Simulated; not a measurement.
# Monolayer Sr2CuBr2O2: surface electronic structure

Aim: the bands that angle-resolved photoemission would see on monolayer Sr2CuBr2O2, and the vacuum level.

Calculated with an electronic-structure code; DFT, LDA+U, plane-wave PAW, default files, scalar-relativistic.

## Step 1: Starting point

Symmetry: I4/mmm, No. 139, tetragonal system. The conventional cell has a = 3.991 Å, b = 3.991 Å, c = 17.136 Å, α = 90.00°, β = 90.00°, γ = 90.00°. Nearest to Sr lie 4 O at 2.69 Å and 4 Br at 2.91 Å. Br has 1 Cu at 2.52 Å and 4 Sr at 2.91 Å nearest. Nearest to Cu lie 4 O at 2.00 Å and 2 Br at 2.52 Å. Nearest to O lie 2 Cu at 2.00 Å and 4 Sr at 2.69 Å. Farther neighbours and most contacts between anions are not listed.

As a file:

```cif
data_structure
_symmetry_space_group_name_H-M 'P 1'
_symmetry_Int_Tables_number 1
_cell_length_a 9.0208
_cell_length_b 9.0208
_cell_length_c 9.0208
_cell_angle_alpha 154.440
_cell_angle_beta 154.440
_cell_angle_gamma 36.461
_cell_volume 136.47
loop_
_atom_site_label
_atom_site_type_symbol
_atom_site_fract_x
_atom_site_fract_y
_atom_site_fract_z
_atom_site_occupancy
Sr1 Sr 0.60500 0.60500 0.00000 1
Sr2 Sr 0.39500 0.39500 0.00000 1
Br3 Br 0.85300 0.85300 0.00000 1
Br4 Br 0.14700 0.14700 0.00000 1
Cu5 Cu 0.00000 0.00000 0.00000 1
O6 O 0.00000 0.50000 0.50000 1
O7 O 0.50000 0.00000 0.50000 1
```

## Step 2: The crystal that the slab is cut from

The crystal itself, as given and without relaxation, is the reference for what the surface changes.

The input, input.yaml:

```yaml
crystal:
  lattice:
    - [-1.9955, 1.9955, 8.567995]
    - [1.9955, -1.9955, 8.567995]
    - [1.9955, 1.9955, -8.567995]
  atoms:
    - { symbol: Sr, position: [0.605, 0.605, 0.0] }
    - { symbol: Sr, position: [0.395, 0.395, 0.0] }
    - { symbol: Br, position: [0.853, 0.853, 0.0] }
    - { symbol: Br, position: [0.147, 0.147, 0.0] }
    - { symbol: Cu, position: [0.0, 0.0, 0.0] }
    - { symbol: O, position: [0.0, 0.5, 0.5] }
    - { symbol: O, position: [0.5, 0.0, 0.5] }
kpoints:
  mp_grid: { grid: [10, 10, 10] }
scf:
  occupations: { method: fermi_dirac, width: 0.02 }
  n_extra_bands: 12
hamiltonian:
  xc: lda
  pseudopotentials: { kind: paw }
  hubbard: [{ species: Cu, l: d, u_eff: 6 }]
output:
  forces: true
  stress: true
  efg: { contact_densities: true }
  dos:
    projected: true
    de: 0.05
    e_range: [-30, 12]
    nscf_kmesh: { grid: [14, 14, 14] }
```

Started as:

```sh
dft run input.yaml --threads 4 --pin off --max-ram 12288MiB --backend cpu --events-out ev --progress --plain --runs-dir out
```

Numbers of over 12 decimals in the logs are rounded to 6 here.

What it wrote:

```text
basis.fft_grid_basis auto: the FFT boxes are laid along the combinations [[1, 0, 1], [0, 1, 1], [0, 0, 1]] of the cell's own vectors, 3.991, 3.991 and 9.021 Å long. The dense box has 27×27×64 points. Along the cell's own vectors, as sized, it would have 64×64×64, 5.62 times as many. Of the 16 symmetry operations that the crystal satisfies within crystal.symmetry.tolerance (time reversal apart; of a slab, those that k [...]
Sr: projections on atomic orbitals take those of the free atom [Ar 3d10] 4s2 4p6 5s2, of charge +0.00 (hamiltonian.pseudopotentials.projection_atoms); the dataset's partial waves leave at most 2.8e-6 of an orbital's norm unspanned inside its sphere
Br: projections on atomic orbitals take those of the free atom [Ar 3d10] 4s2 4p5, of charge +0.00 (hamiltonian.pseudopotentials.projection_atoms); the dataset's partial waves leave at most 2.8e-6 of an orbital's norm unspanned inside its sphere
Cu: projections on atomic orbitals take those of the free atom [Ne] 3s2 3p6 3d10 4s1, of charge +0.00 (hamiltonian.pseudopotentials.projection_atoms); the dataset's partial waves leave at most 2.0e-6 of an orbital's norm unspanned inside its sphere
O: projections on atomic orbitals take those of the free atom [He] 2s2 2p4, of charge +0.00 (hamiltonian.pseudopotentials.projection_atoms); the dataset's partial waves leave at most 1.9e-8 of an orbital's norm unspanned inside its sphere
scf.n_extra_bands = 12 over 33 filled bands (N_el = 65.0): the run solves 45 bands
Sr: output.efg is read without spin–orbit coupling, which moves field gradients at and beside such atoms by some per cent and up to a factor of two; PAW files take it under magnetization.noncollinear and magnetization.spin_orbit
Engine: dft, aarch64-unknown-linux-gnu
Pseudopotentials: kind: paw
Pseudopotential: Sr, paw, valence charge 10, recommended cutoff 420 eV (normal), Sr.paw
Pseudopotential: Br, paw, valence charge 7, recommended cutoff 420 eV (normal), Br.paw
Pseudopotential: Cu, paw, valence charge 19, recommended cutoff 420 eV (normal), Cu.paw
Pseudopotential: O, paw, valence charge 6, recommended cutoff 420 eV (normal), O.paw
Functional definition: SPW92
  exchange = slater_x
  correlation = pw_c
Crystal: 7 atoms, lattice volume = 136.472 Å³
Basis set: ecut = 420 eV, 2633 PW (Γ), FFT grids on a1+a3, a2+a3, a3
Bands: 45, of which v1, the nominal top of the filled ones, is band 33 counted from 1 (32 counted from 0)
Symmetry: 16 space group operations
Space group: I4/mmm (ITA 139), of the structure as read, at distance tolerance 5.1e-5 Å
k-points: 102 of 1000
Non-local potential: Sr, projectors of the file, l = 0: 3, l = 1: 2, l = 2: 2
Non-local potential: Br, projectors of the file, l = 0: 2, l = 1: 2, l = 2: 2
Non-local potential: Cu, projectors of the file, l = 0: 3, l = 1: 2, l = 2: 3, l = 3: 1
Non-local potential: O, projectors of the file, l = 0: 2, l = 1: 2, l = 2: 1
PAW form: soft (Blöchl's): semilocal exchange-correlation on the pseudo side does not see the compensation charge
PAW frozen core: Sr, regenerated for the run's functional, and the local potential with it (the file was generated under x = pbe(κ = 0.804, μ = 0.219515), c = pbe(β = 0.066725))
PAW frozen core: Br, regenerated for the run's functional, and the local potential with it (the file was generated under x = pbe(κ = 0.804, μ = 0.219515), c = pbe(β = 0.066725))
PAW frozen core: Cu, regenerated for the run's functional, and the local potential with it (the file was generated under x = pbe(κ = 0.804, μ = 0.219515), c = pbe(β = 0.066725))
PAW frozen core: O, regenerated for the run's functional, and the local potential with it (the file was generated under x = pbe(κ = 0.804, μ = 0.219515), c = pbe(β = 0.066725))
PAW one-centre angular grid: Sr, 110 points (default); XC on 64 Gauss nodes
PAW one-centre angular grid: Br, 110 points (default); XC on 64 Gauss nodes
PAW one-centre angular grid: Cu, 590 points (default); XC on 64 Gauss nodes
PAW one-centre angular grid: O, 110 points (default); XC on 64 Gauss nodes
Initial density: superposition of atomic densities (chi_scale 0.1, normalization cell, long waves of neutral atoms under a Hubbard term (reshape's long-wave potential 0.21 eV rms, cloud 3.15 Å wide))
Initial wavefunctions: pseudopotential atomic-orbital guess
Functional: x = slater, c = lda
SCF iter   1: F=—  HF=-19951.548351 eV  |F-HF|=—  |Δ(HF+E_count)|=         —  Δρ=6.07e-2  dr2=7.16e0  ethr=3.10e-3  ⟨swp⟩=9.4  Hψ=25466  notcnv=0  defer=17
preconditioner: auto → LDOS  [metal: Δε(μ)=0.035 eV  Ē_g=13.389 eV  σ=0.020 eV  W_gap=0.40  n_scr=34 (ndim 8)  ℏωp=23.1 eV  f_vac=0.023  D(μ)=1.39/eV (n_scr^D=2)  β→1.0]
SCF iter   2: F=—  HF=-19950.726499 eV  |F-HF|=—  |Δ(HF+E_count)|=   8.22e-1  Δρ=5.80e-2  dr2=5.02e0  ethr=3.10e-3  ⟨swp⟩=4.4  Hψ=10717  notcnv=0  defer=638
SCF iter   3: F=—  HF=-19949.053577 eV  |F-HF|=—  |Δ(HF+E_count)|=    1.67e0  Δρ=8.90e-3  dr2=6.54e-2  ethr=3.10e-3  ⟨swp⟩=3.8  Hψ=8559  notcnv=0  defer=636
SCF iter   4: F=—  HF=-19949.078149 eV  |F-HF|=—  |Δ(HF+E_count)|=   2.46e-2  Δρ=1.31e-2  dr2=1.44e-1  ethr=1.01e-4  ⟨swp⟩=3.6  Hψ=9992  notcnv=0  defer=618
SCF iter   5: F=—  HF=-19949.038966 eV  |F-HF|=—  |Δ(HF+E_count)|=   3.92e-2  Δρ=4.47e-3  dr2=1.24e-2  ethr=1.01e-4  ⟨swp⟩=2.4  Hψ=8088  notcnv=0  defer=618
SCF iter   6: F=—  HF=-19949.035909 eV  |F-HF|=—  |Δ(HF+E_count)|=   3.06e-3  Δρ=1.34e-3  dr2=1.10e-3  ethr=1.91e-5  ⟨swp⟩=2.6  Hψ=7693  notcnv=0  defer=611
SCF iter   7: F=—  HF=-19949.036021 eV  |F-HF|=—  |Δ(HF+E_count)|=   1.12e-4  Δρ=6.41e-4  dr2=4.12e-4  ethr=1.69e-6  ⟨swp⟩=2.0  Hψ=5440  notcnv=0  defer=611
SCF iter   8: F=—  HF=-19949.035921 eV  |F-HF|=—  |Δ(HF+E_count)|=   9.93e-5  Δρ=1.17e-4  dr2=3.49e-5  ethr=6.34e-7  ⟨swp⟩=2.0  Hψ=5655  notcnv=0  defer=611
SCF iter   9: F=—  HF=-19949.035927 eV  |F-HF|=—  |Δ(HF+E_count)|=   5.60e-6  Δρ=6.88e-5  dr2=5.43e-6  ethr=5.36e-8  ⟨swp⟩=2.0  Hψ=6362  notcnv=0  defer=611
SCF iter  10: F=—  HF=-19949.035926 eV  |F-HF|=—  |Δ(HF+E_count)|=   1.11e-6  Δρ=3.56e-5  dr2=7.05e-7  ethr=8.36e-9  ⟨swp⟩=2.0  Hψ=6102  notcnv=0  defer=611
SCF iter  11: F=—  HF=-19949.035926 eV  |F-HF|=—  |Δ(HF+E_count)|=   1.54e-7  Δρ=1.55e-5  dr2=1.01e-7  ethr=1.08e-9  ⟨swp⟩=2.1  Hψ=6649  notcnv=0  defer=611
SCF iter  12: F=-19949.035926 eV  HF=-19949.035926 eV  |F-HF|=8.73e-9  |Δ(HF+E_count)|=  8.08e-10  Δρ=5.85e-6  dr2=1.98e-8  ethr=1.54e-10  ⟨swp⟩=14.6  Hψ=25284  notcnv=0
SCF 1 converged in 12 iterations: F = -19949.035926 eV  dr2 = 1.98e-8
  greatest PAW one-centre occupation: 1.000 electrons in one spin orbital (limit 2), on the Cu atom at site 4 (counted from 0), in its partial waves of l = 0
NSCF: frozen V_eff on 244 k-points
SCF converged after 12 iterations
Free energy (F): -19949.035926 eV
Harris-Foulkes:  -19949.035926 eV  (|F-HF|=8.73e-9)
Internal energy: -19949.033829 eV  (E = F + TS)
E sigma→0 (E₀):  -19949.034877 eV
Entropy (-TS):   -0.002097 eV (-0.300 meV/atom)
Fermi energy:    8.112403 eV
--- Per-component energies (eV) ---
  E_band       = -678.382290
  E_kinetic    = 1414.843274
  E_local      = -11944.356948  (includes V_loc(G=0)·N_el)
  E_nonlocal   = 1059.129266
  E_hartree    = 5152.612383
  E_xc         = -1104.877100
  E_vxc        = -841.857922  (∫ρ·V_xc dr)
  E_hubbard    = 1.052019  (on-site DFT+U / exact-exchange correction)
  E_vhub       = -26.651076  (the Hubbard potential's part of the band-sum identity)
  E_paw        = -11407.304323  (= ΣΔE_a)
  E_vpaw       = -644.713399  (= ΣTr[D̂ρ^β])
  E_aug_tail   = 0.005156  (compensation charges beyond the density's cutoff)
  E_ewald      = -3121.782352
  E_core_change = 1.644796  (= ΣΔE_core)
  E_smearing   = -0.002097  (= −TS)
  E_closure    = 0.000000  (closes the sum)
  Σ components = -19949.035926   (vs F -19949.035926, Δ=0.00e0)
--- Forces (eV/Å), atoms counted from 1 ---
  atom   1  Sr     0.00000000     0.00000000    -2.46687319
  atom   2  Sr    -0.00000000     0.00000000     2.46687319
  atom   3  Br     0.00000000     0.00000000    -2.12804188
  atom   4  Br     0.00000000    -0.00000000     2.12804188
  atom   5  Cu     0.00000000     0.00000000     0.00000000
  atom   6  O      0.00000000     0.00000000     0.00000000
  atom   7  O     -0.00000000     0.00000000     0.00000000
  max |Σ_I F_I| component: 4.44e-16 eV/Å
--- Stress (GPa, compression-positive) ---
        2.888854      -0.000000      -0.000000
       -0.000000       2.888854      -0.000000
        0.000000       0.000000      -0.326442
  P = ⅓ Tr σ = 1.8171 GPa (18.171 kbar)
--- PAW observables at the nuclei: V_zz in 10²¹ V/m², potentials from the cell's mean, atoms counted from 1 ---
  atom   1  Sr V_zz =    +3.753629   η = 0.0000   by run symmetry: allowed
            electrostatic potential = -5510.358803 V   contact ρ = 399265.186456 e/Å³
  atom   2  Sr V_zz =    +3.753629   η = 0.0000   by run symmetry: allowed
            electrostatic potential = -5510.358803 V   contact ρ = 399265.186456 e/Å³
  atom   3  Br V_zz =    -1.469492   η = 0.0000   by run symmetry: allowed
            electrostatic potential = -4909.658825 V   contact ρ = 291860.715361 e/Å³
  atom   4  Br V_zz =    -1.469492   η = 0.0000   by run symmetry: allowed
            electrostatic potential = -4909.658825 V   contact ρ = 291860.715361 e/Å³
  atom   5  Cu V_zz =    -5.139409   η = 0.0000   by run symmetry: allowed
            electrostatic potential = -3756.538145 V   contact ρ = 146763.878607 e/Å³
  atom   6  O  V_zz =   +11.966737   η = 0.1665   by run symmetry: allowed
            electrostatic potential = -624.555170 V   contact ρ = 2126.181409 e/Å³
  atom   7  O  V_zz =   +11.966737   η = 0.1665   by run symmetry: allowed
            electrostatic potential = -624.555170 V   contact ρ = 2126.181409 e/Å³
--- Band table (eV; the first three rows and the last of 102) ---
  k-point 0: bands = [... 29 lower, 5.8254, 6.5830, 7.0456, 7.0456, 10.1855, 10.4487, 11.0652, 12.5389, ... 8 higher]
  k-point 1: bands = [... 29 lower, 6.0222, 6.6542, 6.8189, 7.3372, 10.6672, 10.8524, 11.3696, 12.6411, ... 8 higher]
  k-point 2: bands = [... 29 lower, 6.3825, 6.5922, 6.7622, 8.0359, 11.3636, 11.9274, 12.2237, 12.6256, ... 8 higher]
  k-point 101: bands = [... 29 lower, 5.9549, 6.0632, 7.0425, 7.0425, 10.0085, 11.2460, 11.3224, 12.0013, ... 8 higher]
Occupation matrices written to <dir>
```

It took 28 s on 4 threads of Arm Neoverse V2, shared host; peak memory 1.6 GiB; 1.8 min of CPU time.

The column dr2 measures how far the density is from self-consistency, as an energy; F and HF (Harris–Foulkes) agree once it is small.

This run has no spin polarisation although its electron count is odd.

This step gave:

```yaml
free_energy: -19949.0359 eV
energy_at_zero_smearing: -19949.0349 eV
smearing_term_ts: 0.002097 eV
fermi_energy: 8.112 eV
symmetry_operations: 16
pressure: 1.817 GPa
zero_of_energy: Fermi level
share_of_occupied_states_in_no_projected_shell: 0.0134 of the occupied states in the window
dos_at_the_fermi_level: 1.037 states/eV/cell
```

Maxima picked by a test of local sharpness, so broad peaks and shoulders can be missing; peaks within 0.45 eV of a curve's cut are left out. Valence peaks, by row:

```csv
photon energy (eV),binding energy (eV),height (% of the maximum within 13 eV),main shell,its share (%)
21.2,5.25,67.76,Br 4p,57.99
21.2,4.4,100,Br 4p,79.64
21.2,1.3,81.78,O 2p,75.39
40.8,17.15,32.84,Sr 4p,76.81
40.8,16.3,62.92,Sr 4p,89.53
40.8,15.55,29.6,Sr 4p,68.1
40.8,5.15,63.65,Cu 3d,54.31
40.8,1.3,100,O 2p,87.51
1487,17.15,148.8,Sr 4p,68.13
1487,16.25,256.2,Sr 4p,87.1
1487,15.25,138.7,Sr 4p,53.3
1487,5.25,88.81,Cu 3d,56.36
1487,4.55,100,Br 4p,63.48
1487,3.75,75.97,Br 4p,73.7
1487,1.3,34.06,Cu 3d,42.83
1487,0.25,6.504,Cu 3d,58.05
2150,17.15,176.8,Sr 4p,67.82
2150,16.25,301.2,Sr 4p,87.63
2150,15.2,170.7,Sr 4p,50.17
2150,5.25,78.44,Br 4p,50.83
2150,4.45,100,Br 4p,79.3
2150,1.3,30.2,Br 4p,49.69
2150,0.25,5.471,Cu 3d,47.49
9252,17.15,299.5,Sr 4p,52.94
9252,16.25,424.5,Sr 4p,82.24
9252,15.15,373.3,Br 4s,67.38
9252,5.35,63.55,Br 4p,74.12
9252,4.4,100,Br 4p,93.36
9252,1.35,24.53,Br 4p,70.57
9252,0.25,4.205,Br 4p,44.28
```

The spectra weight each projected shell by its atomic cross section (Dirac–Hartree–Slater) and angular factor, for unpolarised light with the analyser at 90° from the beam. Broadening, on top of any smearing of the DOS itself: a Gaussian of 0.45 eV and a Lorentzian of 0.05 eV plus 0 times the binding energy (full widths), Fermi edge at 20 K. Curves are cut 10 eV under the photon energy, above any shell that the free atom's threshold puts out of reach, or at the lower edge of the window: 11.2 eV at 21.2 eV, 19.4 eV at 40.8 eV, 19.4 eV at 1486.7 eV, 19.4 eV at 2150 eV and 19.4 eV at 9251.7 eV. Dipole terms alone, which is rough above 3 keV; no background, satellites or final-state effects.

How the area divides among the shells (%):

```csv
shell,21.2 eV,40.8 eV,1486.7 eV,2150 eV,9251.7 eV
Sr 4p,0.0,22.4,43.9,47.1,43.5
Br 4s,0.0,0.7,10.7,13.2,30.7
Br 4p,54.6,6.5,21.0,21.8,17.6
Cu 3d,7.6,20.1,14.3,9.0,1.1
O 2s,0.0,4.6,8.0,7.2,5.1
O 2p,36.2,45.3,1.1,0.7,0.1
Sr 4d*,1.5,0.3,0.2,0.2,0.0
```

The DOS rests on a finite mesh, so a small value at the Fermi level is uncertain. At the Fermi level the DOS is 1.04 states/eV a cell, and on the broadened curves O 2p holds 50 % of the total there.

(Continued in part 2 of 5.)

[Logs are printed without paths, hosts, clocks, repeated set-up lines and the standing remarks that a program may print on its own settings, such as how far it seeks lower states.]

[Hosts, paths, dates, database ids (printed as entryN), source tags and the programs' standing remarks are cut or masked in the printed files.]

[Maps of the electrostatic potential energy from the program leave out the sawtooth potential of an applied field or a dipole correction, so their vacuum need not be flat; work functions include it.]
